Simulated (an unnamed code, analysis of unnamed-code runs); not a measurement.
# RbIO3 (R3m), nudged elastic band: V_O hop (3.2 Å) (q = 0), part 2 of 2

How high is the barrier when O changes place in RbIO3 (R3m)? The case: V_O hop (3.2 Å), charge 0, in a cell of 60 host atoms with 1 O taken out.

unnamed code; plane-wave PAW DFT, PBEsol; nudged elastic band between two relaxed defect structures.

So far, barrier forward (eV): step 4 (nudged elastic band, charge 0, PBEsol) 1.31; step 6 (barrier from single points, PBEsol, denser k-mesh) 1.40.

**7. Single point at the start point, HSE06**

A whole band with exact exchange would cost too much, so three single points on the path found stand in. The start is shown; top and end are run alike.

This step: plane-wave PAW DFT, HSE06; single point of a defect supercell on a structure of the PBEsol path.

Input file q0.start.hse06/input.yaml:

```yaml
crystal:
  lattice:
    - [-3.15487098, 5.46439688, 7.83266062]
    - [6.30974197, 5.0e-08, 7.83266065]
    - [6.30974197, 10.92879367, -7.0e-08]
  atoms:
    - { symbol: Rb, position: [0.26053322, 0.25852023, 0.36858836] }
    - { symbol: Rb, position: [0.26285192, 0.58936342, 0.03195575] }
[... 2 atom lines left out ...]
    - { symbol: Rb, position: [0.76805464, 0.43063595, 0.44434721] }
[... 6 atom lines left out ...]
    - { symbol: I, position: [0.50183789, 0.83416192, 0.41275348] }
[... 10 atom lines left out ...]
    - { symbol: O, position: [0.52251963, 0.37700337, 0.39013035] }
[... 6 atom lines left out ...]
    - { symbol: O, position: [0.52311696, 0.71138901, 0.32341748] }
[... 1 atom line left out ...]
    - { symbol: Rb, position: [0.24346575, 0.60165663, 0.53554255] }
[... 3 atom lines left out ...]
    - { symbol: Rb, position: [0.74906588, 0.7492947, 0.62575533] }
[... 4 atom lines left out ...]
    - { symbol: I, position: [0.49976329, 0.48426855, 0.74298397] }
[... 2 atom lines left out ...]
    - { symbol: O, position: [0.2898096, 0.58013324, 0.76955297] }
[... 2 atom lines left out ...]
    - { symbol: O, position: [0.79987981, 0.41008369, 0.68669784] }
[... 5 atom lines left out ...]
    - { symbol: O, position: [0.52009267, 0.35425517, 0.88806839] }
    - { symbol: O, position: [0.52391973, 0.69635019, 0.54808888] }
[... 4 atom lines left out ...]
    - { symbol: O, position: [0.51498334, 0.71493738, 0.83606255] }
basis:
  ecutwfc: 420
  xc_grid: 2
hamiltonian:
  xc: hse06
kpoints:
  mp_grid: { grid: [1, 1, 1], shift: [0.25, 0.25, 0.25] }
scf:
  occupations: { method: fixed }
  max_iter: 150
output:
  forces: true
  eigenvalues: true
checkpoint:
  write: "../q0.start.hse06.run"
  compress: false
  write_wavefunctions: false
  write_every: 100000
```

Launch:

```sh
dft run input.yaml --threads 32 --pin off --max-ram 84787MiB --backend cuda --events-out ev --progress --plain --runs-dir out --max-vram 78GiB
```

The job ended after 8.9 s (1 × NVIDIA GB200 with 32 threads of Arm Neoverse V2, shared host; peak memory 2.3 GiB).

Numbers from this step:

```
free energy : -149260.7927 eV
```

**8. Barrier from single points, HSE06**

Analysis of the runs above: barrier from HSE06 single points on the PBEsol path.

It gives:

| Quantity | Value |
| --- | --- |
| barrier forward | 1.901 eV |
| barrier backward | 1.825 eV |
| end less start | 0.07552 eV |

This gives 1.901 eV against the band's 1.314 eV.

**9. Single point at the start point, r2SCAN**

Three single points with a meta-GGA, at its higher cutoff of 500 eV, show what it does to the barrier on the path found. The start is shown; top and end are run alike.

This step: plane-wave PAW DFT, r2SCAN; single point of a defect supercell on a structure of the PBEsol path.

q0.start.r2scan/input.yaml, as its differences from q0.start.hse06/input.yaml of step 7:

```diff
@@ -32,6 +32,6 @@
 basis:
-  ecutwfc: 420
+  ecutwfc: 500
   xc_grid: 2
 hamiltonian:
-  xc: hse06
+  xc: r2scan
 kpoints:
@@ -45,3 +45,3 @@
 checkpoint:
-  write: "../q0.start.hse06.run"
+  write: "../q0.start.r2scan.run"
   compress: false
```

Wall time 1.7 s (1 × NVIDIA GB200 with 32 threads); peak memory 1.4 GiB.

This step gave:

```
free energy : -149539.9995 eV
```

**10. Barrier from single points, r2SCAN**

Analysis of the runs above: barrier from r2SCAN single points on the PBEsol path.

It gives:

```yaml
barrier_forward: 1.641 eV
barrier_backward: 1.549 eV
end_less_start: 0.09122 eV
```

This gives 1.641 eV against the band's 1.314 eV.

**11. Saddle search from image 2**

A minimum-mode search from an image of the band needs no end points, and checks the top by another method.

This step: plane-wave PAW DFT, PBEsol; minimum-mode saddle search in a defect supercell, started from an image of the band.

Input file q0.saddle/input.yaml:

```yaml
crystal:
  lattice:
    - [-3.15487098, 5.46439688, 7.83266062]
    - [6.30974197, 5.0e-08, 7.83266065]
    - [6.30974197, 10.92879367, -7.0e-08]
  atoms:
    - { symbol: Rb, position: [0.2650256, 0.25138784, 0.36914722] }
    - { symbol: Rb, position: [0.25313693, 0.5979266, 0.03790021] }
    - { symbol: Rb, position: [0.26032404, 0.92609743, 0.20558327] }
    - { symbol: Rb, position: [0.7535549, 0.09039548, 0.28658525] }
    - { symbol: Rb, position: [0.77160185, 0.42083611, 0.44518626] }
    - { symbol: Rb, position: [0.75363626, 0.76316616, 0.12336349] }
    - { symbol: I, position: [0.00025735, 0.00291963, 0.50028485] }
    - { symbol: I, position: [0.00273685, 0.33549744, 0.1655537] }
    - { symbol: I, position: [-0.00096983, 0.66890797, 0.3345354] }
    - { symbol: I, position: [0.5000157, 0.17451206, 0.07889359] }
    - { symbol: I, position: [0.50039737, 0.50250528, 0.24765556] }
    - { symbol: I, position: [0.50151011, 0.8103303, 0.42899412] }
    - { symbol: O, position: [0.29619142, 0.26717883, 0.10455198] }
    - { symbol: O, position: [0.29683487, 0.59335636, 0.27921039] }
    - { symbol: O, position: [0.29913133, 0.90880318, 0.45767585] }
    - { symbol: O, position: [0.79879829, 0.09654411, 0.0273412] }
    - { symbol: O, position: [0.79905179, 0.42494081, 0.19734079] }
    - { symbol: O, position: [0.79460483, 0.75666832, 0.36596933] }
    - { symbol: O, position: [0.02653593, 0.20444368, 0.30379504] }
    - { symbol: O, position: [0.02046466, 0.5384958, 0.47281476] }
    - { symbol: O, position: [0.01766741, 0.87547844, 0.14189382] }
    - { symbol: O, position: [0.51634944, 0.05532467, 0.22223493] }
    - { symbol: O, position: [0.52122283, 0.36522686, 0.38397701] }
    - { symbol: O, position: [0.52076158, 0.70795968, 0.05765807] }
    - { symbol: O, position: [0.01760247, 0.20645061, 0.08379753] }
    - { symbol: O, position: [0.01727669, 0.53950296, 0.2518222] }
    - { symbol: O, position: [0.01362187, 0.87283181, 0.41987666] }
    - { symbol: O, position: [0.52034882, 0.03064808, 0.00907339] }
    - { symbol: O, position: [0.51739348, 0.38153305, 0.15823109] }
    - { symbol: O, position: [0.52047872, 0.7055256, 0.32711725] }
    - { symbol: Rb, position: [0.25260367, 0.25783752, 0.87601315] }
    - { symbol: Rb, position: [0.24755478, 0.59635861, 0.53692048] }
    - { symbol: Rb, position: [0.25386365, 0.92122547, 0.71215302] }
    - { symbol: Rb, position: [0.76780112, 0.08048481, 0.79421738] }
    - { symbol: Rb, position: [0.75817778, 0.43048533, 0.95207835] }
    - { symbol: Rb, position: [0.76081276, 0.75170924, 0.62864803] }
    - { symbol: I, position: [0.00191159, 0.00347217, 1.00174795] }
    - { symbol: I, position: [0.00491931, 0.3320579, 0.66537084] }
    - { symbol: I, position: [0.00443473, 0.66617817, 0.83423371] }
    - { symbol: I, position: [0.50644268, 0.16773428, 0.5822706] }
    - { symbol: I, position: [0.49692769, 0.49422737, 0.74723927] }
    - { symbol: I, position: [0.50068532, 0.84275073, 0.92034102] }
    - { symbol: O, position: [0.30413406, 0.26482687, 0.61226644] }
    - { symbol: O, position: [0.28881813, 0.59848418, 0.78434894] }
    - { symbol: O, position: [0.29627033, 0.93293428, 0.94988484] }
    - { symbol: O, position: [0.79753471, 0.10139813, 0.52688738] }
    - { symbol: O, position: [0.80183128, 0.42026851, 0.69319199] }
    - { symbol: O, position: [0.80058651, 0.75814674, 0.86236804] }
    - { symbol: O, position: [0.02509567, 0.20171055, 0.8037823] }
    - { symbol: O, position: [0.01989198, 0.53786663, 0.97394955] }
    - { symbol: O, position: [0.01489555, 0.87508975, 0.64003378] }
    - { symbol: O, position: [0.52784554, 0.04983581, 0.72393849] }
    - { symbol: O, position: [0.51299423, 0.32233647, 0.86688073] }
    - { symbol: O, position: [0.51469932, 0.64391171, 0.55491056] }
    - { symbol: O, position: [0.02806164, 0.20153785, 0.58118596] }
    - { symbol: O, position: [0.01877105, 0.53748031, 0.75180918] }
    - { symbol: O, position: [0.02046363, 0.87150398, 0.92079608] }
    - { symbol: O, position: [0.52073359, 0.02957934, 0.50959176] }
    - { symbol: O, position: [0.51811867, 0.71876588, 0.83428796] }
basis:
  ecutwfc: 420
  xc_grid: 2
hamiltonian:
  xc: pbesol
kpoints:
  mp_grid: { grid: [1, 1, 1], shift: [0.25, 0.25, 0.25] }
scf:
  occupations: { method: fixed }
  max_iter: 150
output:
  forces: true
saddle:
  mode_guess:
    - [-0.0469, 0.017, -0.0142]
    - [0.0731, 0.0292, -0.023]
[... 2 atom lines left out ...]
    - [-0.0139, -0.0004, -0.0128]
[... 6 atom lines left out ...]
    - [0.008, 0.0398, -0.0157]
[... 2 atom lines left out ...]
    - [0.0355, 0.0589, -0.0577]
[... 7 atom lines left out ...]
    - [-0.0495, -0.012, -0.0572]
[... 6 atom lines left out ...]
    - [-0.0295, 0.0822, -0.0712]
[... 1 atom line left out ...]
    - [-0.0202, -0.0032, 0.0202]
[... 8 atom lines left out ...]
    - [0.1587, 0.0571, 0.2005]
[... 2 atom lines left out ...]
    - [0.0646, 0.1066, 0.0665]
[... 2 atom lines left out ...]
    - [0.0328, 0.0478, 0.0373]
[... 5 atom lines left out ...]
    - [-0.2002, -0.2642, -0.115]
    - [-0.2671, 0.3307, -0.6959]
[... 4 atom lines left out ...]
    - [0.002, -0.0017, 0.0223]
  f_tol: 0.05
  max_steps: 30
  order_check: false
  dr2_threshold: 1.0e-08
```

Elapsed: 43 s, on 1 × NVIDIA GB200 with 32 threads; peak memory 1.5 GiB.

The run stopped without converging, so none of its numbers is a property of the system.

The program's message: “Error: the saddle search did not converge after 30 steps: max|allowed force component| = 9.12e-1 eV/Å (threshold 5.0e-2). At the last step the curvature along the mode is +0.671 eV/Å² (extrapolated fr …”

**12. What came out**

* barrier forward: 1.31 eV
* barrier backward: 1.19 eV
* end less start: 0.12 eV
* hop length: 2.91 Å
* band iterations, as the log counts them: 12
* barrier from single points, PBEsol, denser k-mesh: 1.40 eV
* barrier from single points, HSE06: 1.90 eV
* barrier from single points, r2SCAN: 1.64 eV

**Reading.** The top of the band lies 1.31 eV above the start and 1.19 eV above the end. On the mesh of more k-points the top lies 1.40 eV above the start and 1.41 eV above the end, so the band's own sampling is not converged. Across functionals on this path (PBEsol 1.314, HSE06 1.901 and r2SCAN 1.641 eV) the forward values spread by 0.587 eV. The order of the top as a saddle was not checked for all atoms, so a bent path could be lower. Keep in mind: one k-point off the zone centre stands for the whole zone; spin–orbit coupling, which can matter with heavy atoms, is left out.

[Logs are printed without paths, hosts, clocks, repeated set-up lines and the standing remarks that a program may print on its own settings, such as how far it seeks lower states.]

[Hosts, paths, dates, database ids (printed as entryN), source tags and the programs' standing remarks are cut or masked in the printed files.]
